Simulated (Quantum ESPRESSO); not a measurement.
# Fe2B: magnetism against volume, part 2 of 2

Aim: follow moments and order energies of Fe2B with volume.

Quantum ESPRESSO 7.5; PBE; plane waves with GBRV 1.5 PBE potentials, no spin-orbit coupling.

So far, absolute magnetization (μB): step 2 (volume 0.92, ferro ++++) 7.57; step 3 (volume 0.92, antiferro ++--) 0.014.

The database entry behind the starting cell differs from later determinations by our own check (0.1 to 0.3 % short, probably kX units), so it need not match the best structure at ambient conditions.

## 5. Volume 1.08, ferro ++++

File pw.in:

```
&CONTROL
  calculation = 'scf'
  prefix = 'pwscf'
  outdir = './tmp'
  pseudo_dir = './pseudo'
  disk_io = 'nowf'
  tprnfor = .true.
  tstress = .true.
/
&SYSTEM
  ibrav = 0
  celldm(1) = 8
  nat = 6
  ntyp = 2
  ecutwfc = 40
  ecutrho = 280
  nbnd = 52
  occupations = 'smearing'
  smearing = 'fd'
  degauss = 0.00367493
  nspin = 2
  starting_magnetization(1) = 0.175
  starting_magnetization(2) = 0
/
&ELECTRONS
  conv_thr = 1.2d-08
  electron_maxstep = 150
  mixing_beta = 0.3
/
ATOMIC_SPECIES
Fe     55.8450 fe_pbe_v1.5.uspp.F.UPF
B      10.8100 b_pbe_v1.4.uspp.F.UPF
CELL_PARAMETERS alat
  -0.6178814373843    0.6178814373843    0.5137904088071
   0.6178814373843   -0.6178814373843    0.5137904088071
   0.6178814373843    0.6178814373843   -0.5137904088071
ATOMIC_POSITIONS crystal
Fe      0.1670000000    0.6670000000    0.8340000000
Fe      0.3330000000    0.1670000000    0.5000000000
Fe      0.8330000000    0.3330000000    0.1660000000
Fe      0.6670000000    0.8330000000    0.5000000000
B       0.7500000000    0.7500000000    0.0000000000
B       0.2500000000    0.2500000000    0.0000000000
K_POINTS automatic
8 8 8 0 0 0
```

Run with:

```
> OMP_NUM_THREADS=1 mpirun -n 4 pw.x -nk 4 -in pw.in > pw.out
```

What it wrote:

```text
     [... lines left out ...]
Program PWSCF v.7.5 starts
     [... lines left out ...]
     number of atoms/cell      =            6
     [... lines left out ...]
     number of electrons       =        70.00
     number of Kohn-Sham states=           52
     kinetic-energy cutoff     =      40.0000  Ry
     charge density cutoff     =     280.0000  Ry
     scf convergence threshold =      1.2E-08
     [... lines left out ...]
     16 Sym. Ops., with inversion, found ( 8 have fractional translation)
     [... lines left out ...]
     number of k points=    59  Fermi-Dirac smearing, width (Ry)=  0.0037
     [... lines left out ...]
     iteration # 13     ecut=    40.00 Ry     beta= 0.30
     [... lines left out ...]
     Magnetic moment per site  (integrated on atomic sphere of radius R)
     atom   1 (R=0.217)  charge= 13.8342  magn=  2.2313
     atom   2 (R=0.217)  charge= 13.8343  magn=  2.2313
     atom   3 (R=0.217)  charge= 13.8342  magn=  2.2313
     atom   4 (R=0.217)  charge= 13.8343  magn=  2.2313
     atom   5 (R=0.212)  charge=  2.0803  magn= -0.1505
     atom   6 (R=0.212)  charge=  2.0803  magn= -0.1505
     [... lines left out ...]
     the Fermi energy is    16.5413 ev
!    total energy              =   -1014.28919918 Ry
     estimated scf accuracy    <          1.3E-09 Ry
     smearing contrib. (-TS)   =      -0.00246645 Ry
     [... lines left out ...]
     total magnetization       =     8.60 Bohr mag/cell
     absolute magnetization    =     9.71 Bohr mag/cell
     convergence has been achieved in  13 iterations
     [... lines left out ...]
     Total force =     0.015824     Total SCF correction =     0.000035
     [... lines left out ...]
          total   stress  (Ry/bohr**3)                   (kbar)     P=     -174.06
     [... lines left out ...]
```

Elapsed: 79 s, on 4 MPI ranks of Arm Neoverse V1, shared host; peak memory 0.52 GiB; 5.3 min of CPU time.

Numbers from this step:

```yaml
smearing_term_ts: 0.03356 eV
pressure: -17.41 GPa
magnetization: 8.601 μB
absolute_magnetization: 9.71 μB
final_state: ferromagnetic
largest_moment: 2.231 μB
```

## 6. An input with a fault

As a test, an input with a fault in it is run.

Edit pw.in of step 5 so:

```diff
@@ -11,3 +11,2 @@
   ibrav = 0
-  celldm(1) = 8
   nat = 6
@@ -26,3 +25,3 @@
   conv_thr = 1.2d-08
-  electron_maxstep = 150
+  electron_maxstep = 60
   mixing_beta = 0.3
@@ -32,6 +31,6 @@
 B      10.8100 b_pbe_v1.4.uspp.F.UPF
-CELL_PARAMETERS alat
-  -0.6178814373843    0.6178814373843    0.5137904088071
-   0.6178814373843   -0.6178814373843    0.5137904088071
-   0.6178814373843    0.6178814373843   -0.5137904088071
+CELL_PARAMETERS angstrom
+  -2.5495000000    2.5495000000    2.1200000000
+   2.5495000000   -2.5495000000    2.1200000000
+   2.5495000000    2.5495000000   -2.1200000000
 ATOMIC_POSITIONS crystal
@@ -45 +44,3 @@
 8 8 8 0 0 0
+HUBBARD {ortho-atomic}
+U Fe-3d 25.0000
```

What it wrote:

```text
     [... lines left out ...]
Program PWSCF v.7.5 starts
     [... lines left out ...]
     number of atoms/cell      =            6
     [... lines left out ...]
     number of electrons       =        70.00
     number of Kohn-Sham states=           52
     kinetic-energy cutoff     =      40.0000  Ry
     charge density cutoff     =     280.0000  Ry
     scf convergence threshold =      1.2E-08
     [... lines left out ...]
     16 Sym. Ops., with inversion, found ( 8 have fractional translation)
     [... lines left out ...]
     number of k points=    59  Fermi-Dirac smearing, width (Ry)=  0.0037
     [... lines left out ...]
     iteration # 53     ecut=    40.00 Ry     beta= 0.30
     [... lines left out ...]
[key lines of the parts left out:]
total energy              =   -1010.60103792 Ry
total magnetization       =    17.06 Bohr mag/cell
```

Run time: 4 min. Hardware: 4 MPI ranks; peak memory 0.57 GiB.

Residual by cycle:

cycle, log10 residual and a bar from the least value:
```
        1        2.1 ##############################
        6       -2.0 #########
       10       -3.4 ###
       15       -3.9 
       20       -3.8 #
       24       -3.7 #
       29       -3.8 #
       33       -3.8 #
       38       -1.7 ###########
       43       -2.8 #####
       47       -3.3 ###
       52       -2.6 ######
```

The run was cut off at its time limit.

After 52 cycles the residual stands at 0.0024.

The fault put into the input: an enormous U.

## 7. Trends

The runs not shown differ from these in the moved quantity alone.

States, by row:

```tsv
volume	ferro ++++	antiferro ++--	no spin polarisation
0.92	ferromagnetic	non-magnetic	non-magnetic
0.96	ferromagnetic	antiferromagnetic	non-magnetic
1	ferromagnetic	antiferromagnetic	non-magnetic
1.04	ferromagnetic	antiferromagnetic	non-magnetic
1.08	ferromagnetic	antiferromagnetic	non-magnetic
```

Table of largest site moment by volume:

```tsv
volume (factor)	ferro ++++ (μB)	antiferro ++-- (μB)
0.9200	1.74	0.00360
0.9600	1.87	0.796
1.0000	2.01	1.26
1.0400	2.13	1.52
1.0800	2.23	1.71
```

Table of energy less that of the parallel start by volume; values in meV a seeded atom:

```tsv
volume (factor)	antiferro ++--	no spin polarisation
0.9200	159	159
0.9600	205	206
1.0000	236	256
1.0400	260	309
1.0800	279	363
```

The energy over the lowest by volume; values in meV an atom:

```tsv
volume (factor)	ferro ++++	antiferro ++--	no spin polarisation
0.9200	27.4	134	134
0.9600	1.43	138	139
1.0000	0	157	171
1.0400	17.4	191	223
1.0800	50.1	236	292
```

## 8. Outcome

| Item | Value |
| --- | --- |
| moment, parallel start | 1.74 to 2.23 μB |
| states met from these starts | antiferromagnetic, ferromagnetic and non-magnetic |

**Reading.** The moment of the parallel start goes from 1.74 μB at 0.92 to 2.23 μB at 1.08. The net moment of the cell goes from 6.80 to 8.60 μB. The radius of the spheres follows the nearest distance, so part of the change of the site moments is the spheres'. Some or all runs of the second start lost their moments or typed signs, and their energies are those of the state reached. The largest moment of the start antiferro ++-- lies between 0.00360 and 1.71 μB. The start antiferro ++-- lies over the parallel one at every finished point, by 159 to 279 meV a seeded atom.

[Logs and program files are shortened in this print: banners, set-up blocks, solver, clock and traceback lines can be left out without a mark of their own.]

[Logs are printed without paths, hosts, clocks, repeated set-up lines and the standing remarks that a program may print on its own settings, such as how far it seeks lower states.]

[Hosts, paths, dates, database ids (printed as entryN), source tags and the programs' standing remarks are cut or masked in the printed files.]

[Where a cell is said to come from a database of computed structures, the database is the Materials Project.]
